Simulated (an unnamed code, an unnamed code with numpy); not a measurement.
# LaN: band edges against volume, part 4 of 4

Wanted: the band edges of LaN over a range of volumes. The cell was relaxed beforehand at this level; its volume lies 10.1 % under that of the starting entry.

unnamed code; DFT LDA, scalar-relativistic, plane waves, PAW.

So far, gap (eV): step 5 (curvature at the band edges, V/V0 1.06) 1.51; step 8 (V/V0 1.03) 1.35; step 11 (V/V0 0.97) 1.02; step 14 (V/V0 0.94) 0.841; step 17 (V/V0 0.9) 0.600.

## Step 18: Another volume, V/V0 0.85

The next volume of the series.

The cell differs from the one that the last finished run ended in (a 4.257 → 4.122 Å, b 4.257 → 4.122 Å, c 3.336 → 3.360 Å).

input.yaml

```yaml
crystal:
  lattice:
    - [4.1220207338, 0.0, 0.0]
    - [0.0, 4.1220207338, 0.0]
    - [0.0, 0.0, 3.359668947]
  atoms:
    - { symbol: La, position: [0.5, 0.0, 0.2852284957] }
    - { symbol: La, position: [0.0, 0.5, 0.7147715043] }
    - { symbol: "N", position: [0.5, 0.5, 0.0] }
    - { symbol: "N", position: [0.0, 0.0, 0.0] }
kpoints:
  mp_grid: { grid: [6, 6, 8] }
hamiltonian:
  xc: lda
scf:
  occupations: { method: gaussian, width: 0.02 }
output:
  forces: true
  stress: true
  eigenvalues: true
  write_density: true
  write_potential: true
  elf: true
  volumetric_format: npy
relax:
  adjacent_minimum: "off"
  f_tol: 0.001
  max_steps: 60
  cell: { stress_tol: 0.02, fix: [volume] }
```

Launch:

```bash
$ dft run input.yaml --threads 4 --pin off --max-ram 8192MiB --backend cpu --events-out ev --progress --plain --runs-dir out
```

Numbers of over 12 decimals in the logs are rounded to 6 here.

The program printed:

```text
[...]
Crystal: 4 atoms, lattice volume = 57.084 Å³
Basis set: ecut = 420 eV, 1107 PW (Γ)
Bands: 20, of which v1, the nominal top of the filled ones, is band 16 counted from 1 (15 counted from 0)
Symmetry: 16 space group operations
[...]
k-points: 50 of 288
[...]
--- Relaxed structure (8 steps of the walk, 8 accepted, 2 SCFs on fresh bases) ---
[...]
cell:  # Å, volume = 57.0843 Å³
    - [4.199178, 0, 0.0]
    - [0, 4.199178, 0.0]
    - [0.0, 0.0, 3.237339]
  atoms:
    - { symbol: La, position: [0.5, 0, 0.326762] }
    - { symbol: La, position: [0, 0.5, 0.673238] }
    - { symbol: N, position: [0.5, 0.5, 4.84066520953041e-19] }
    - { symbol: N, position: [0, 0, 4.84066520953041e-19] }
[key lines of the parts left out:]
SCF converged after 5 iterations
Free energy (F): -12904.800375 eV
Fermi energy:    16.140786 eV
P = ⅓ Tr σ = 18.3488 GPa (183.488 kbar)
```

The job ended after 14 s (4 threads of Arm Neoverse V1, shared host; peak memory 0.4 GiB).

The relaxation ends with a largest force component of 3.9e-4 eV/Å.

## Step 19: Band mesh and path, band mesh 10×10×14, V/V0 0.85

input.yaml

```yaml
crystal:
  lattice:
    - [4.1991781318, 0.0, 0.0]
    - [0.0, 4.1991781318, 0.0]
    - [0.0, 0.0, 3.2373394011]
  atoms:
    - { symbol: La, position: [0.5, 0.0, 0.3267619313] }
    - { symbol: La, position: [0.0, 0.5, 0.6732380687] }
    - { symbol: "N", position: [0.5, 0.5, 0.0] }
    - { symbol: "N", position: [0.0, 0.0, 0.0] }
kpoints:
  mp_grid: { grid: [6, 6, 8] }
  band_path:
    path:
      - [[0.0, 0.0, 0.0], [0.0, 0.5, 0.0], [0.5, 0.5, 0.0], [0.0, 0.0, 0.0], [0.0, 0.0, 0.5], [0.0, 0.5, 0.5], [0.5, 0.5, 0.5], [0.0, 0.0, 0.5]]
      - [[0.0, 0.5, 0.0], [0.0, 0.5, 0.5]]
      - [[0.5, 0.5, 0.0], [0.5, 0.5, 0.5]]
    npoints: 8
hamiltonian:
  xc: lda
scf:
  occupations: { method: gaussian, width: 0.01 }
  n_extra_bands: 10
output:
  eigenvalues: true
  boltztrap: { nscf_kmesh: [10, 10, 14] }
checkpoint:
  read: start.run
  write: ck
  compress: false
  write_wavefunctions: false
  write_every: 100000
```

The program printed:

```text
[...]
Crystal: 4 atoms, lattice volume = 57.084 Å³
Basis set: ecut = 420 eV, 1111 PW (Γ)
Bands: 26, of which v1, the nominal top of the filled ones, is band 16 counted from 1 (15 counted from 0)
Symmetry: 16 space group operations
[...]
k-points: 50 of 288
[...]
--- Band table (eV; the first three rows and the last of 50) ---
  k-point 0: bands = [... 12 lower, 14.7590, 14.7590, 15.7880, 15.7880, 16.2825, 17.6892, 18.4101, 19.2779, ... 6 higher]
  k-point 1: bands = [... 12 lower, 14.2137, 14.2137, 15.6452, 15.6452, 16.4113, 17.9742, 18.9463, 19.3708, ... 6 higher]
  k-point 2: bands = [... 12 lower, 13.3247, 13.3247, 15.0272, 15.0272, 16.7716, 18.4464, 19.4657, 19.5976, ... 6 higher]
  k-point 49: bands = [... 12 lower, 14.6179, 14.6179, 14.8446, 14.8446, 18.6603, 18.6603, 19.2097, 19.2097, ... 6 higher]
[key lines of the parts left out:]
SCF converged after 2 iterations
Free energy (F): -12904.800375 eV
Fermi energy:    16.140065 eV
```

Wall time 3.9 s (4 threads); peak memory 0.38 GiB.

## Step 20: Curvature at the band edges, V/V0 0.85

input.yaml, the sections that differ from step 19:

```yaml
kpoints:
  mp_grid: { grid: [6, 6, 8] }
output:
  eigenvalues: true
  eigenstates:
    kpoints:
      - [0.0, 0.0, 0.0]
      - [0.00534656, 0.0, 0.0]
      - [0.0, 0.00534656, 0.0]
      - [0.0, 0.0, 0.004121909]
      - [0.003780589, 0.003780589, 0.0]
      - [0.003780589, -0.003780589, 0.0]
      - [0.003780589, 0.0, 0.002914629]
      - [0.003780589, 0.0, -0.002914629]
      [... 98 more points cut here ...]
# crystal, hamiltonian, scf, checkpoint: as in step 19
```

The program printed:

```text
[...]
Crystal: 4 atoms, lattice volume = 57.084 Å³
Basis set: ecut = 420 eV, 1111 PW (Γ)
Bands: 26, of which v1, the nominal top of the filled ones, is band 16 counted from 1 (15 counted from 0)
Symmetry: 16 space group operations
[...]
k-points: 50 of 288
[...]
--- Band table (eV; the first three rows and the last of 50) ---
  k-point 0: bands = [... 12 lower, 14.7590, 14.7590, 15.7880, 15.7880, 16.2825, 17.6892, 18.4101, 19.2779, ... 6 higher]
  k-point 1: bands = [... 12 lower, 14.2137, 14.2137, 15.6452, 15.6452, 16.4113, 17.9742, 18.9463, 19.3708, ... 6 higher]
  k-point 2: bands = [... 12 lower, 13.3247, 13.3247, 15.0272, 15.0272, 16.7716, 18.4464, 19.4657, 19.5976, ... 6 higher]
  k-point 49: bands = [... 12 lower, 14.6179, 14.6179, 14.8446, 14.8446, 18.6603, 18.6603, 19.2097, 19.2097, ... 6 higher]
[key lines of the parts left out:]
SCF converged after 2 iterations
Free energy (F): -12904.800375 eV
Fermi energy:    16.140065 eV
```

It took 2.6 s on 4 threads; peak memory 0.37 GiB.

Principal masses from central differences at 0.008 and 0.03 1/Å; none where several bands meet, where no mass tensor could be fitted or where the gap at the point is too small for a parabola. Band extrema:

| band | point | k1 | k2 | k3 | valleys in the zone | degeneracy | E - E_VBM (eV) | direct gap there (eV) | m1 (m_e) | m2 (m_e) | m3 (m_e) | DOS mass of one valley (m_e) | conductivity mass (m_e) | non-parabolicity (1/eV) |
| --- | --- | --- | --- | --- | --- | --- | --- | --- | --- | --- | --- | --- | --- | --- |
| conduction | Γ | 0 | 0 | 0 | 1 | 1 | 0.2843 | 0.4945 | 0.228 | 0.228 | 1.71 | 0.447 | 0.321 | - |
| valence | Γ-M 0.32 | 0.1602 | 0.1602 | 0 | 4 | 1 | 0 | 1.246 | 0.406 | 0.609 | 0.905 | 0.607 | 0.576 | - |

At V/V0 = 0.85 the gap is 0.28 eV, from Γ–M at 0.32 to Γ, against 0.60 eV (Γ–M at 0.34 to Γ) at 0.9.

## Step 21: The series

This step: DFT LDA, scalar-relativistic, plane waves, PAW (unnamed code with numpy post-processing).

Series, by row:

```csv
V/V0,pressure (GPa),gap (eV),VBM,CBM,electron conductivity mass (m_e),hole conductivity mass (m_e)
1.06,-3.11,1.513,Γ-M 0.41,Γ,0.634,0.76
1.03,-1.76,1.354,Γ-M 0.40,Γ,0.599,0.769
0.97,2.25,1.017,Γ-M 0.37,Γ,0.518,0.683
0.94,5.09,0.8411,Γ-M 0.36,Γ,0.473,0.642
0.9,9.98,0.5997,Γ-M 0.34,Γ,0.414,0.637
0.85,18.35,0.2843,Γ-M 0.32,Γ,0.321,0.576
```

The gap by pressure:

```csv
pressure (GPa),gap (eV)
-3.11,1.51
-1.76,1.35
2.25,1.02
5.09,0.841
9.98,0.600
18.35,0.284
```

## Step 22: Summary of results

* V/V0, first and last: 1.06 and 0.85
* pressure (GPa), first and last: -3.11 and 18.35
* gap (eV), first and last: 1.513 and 0.2843
* VBM, first and last: Γ-M 0.41 and Γ-M 0.32
* electron conductivity mass (m_e), first and last: 0.634 and 0.321
* hole conductivity mass (m_e), first and last: 0.76 and 0.576

A parabola through the 4 points from -3.1 to 5.1 GPa with the conduction minimum at Γ gives a gap of 1.19 eV and a slope of -89 meV/GPa at zero pressure. The gap narrows with pressure over the whole range. A real crystal may change phase within this range. Semilocal functionals usually give gaps that are too small, and light masses that are too light along with them. Spin–orbit coupling is left out, which can shift and split bands of the heavier elements.

[Launcher and loader lines and one remark on files are left out of these logs.]

[Logs are printed without paths, hosts, clocks, repeated set-up lines and the standing remarks that a program may print on its own settings, such as how far it seeks lower states.]

[Hosts, paths, dates, database ids (printed as entryN), source tags and the programs' standing remarks are cut or masked in the printed files.]
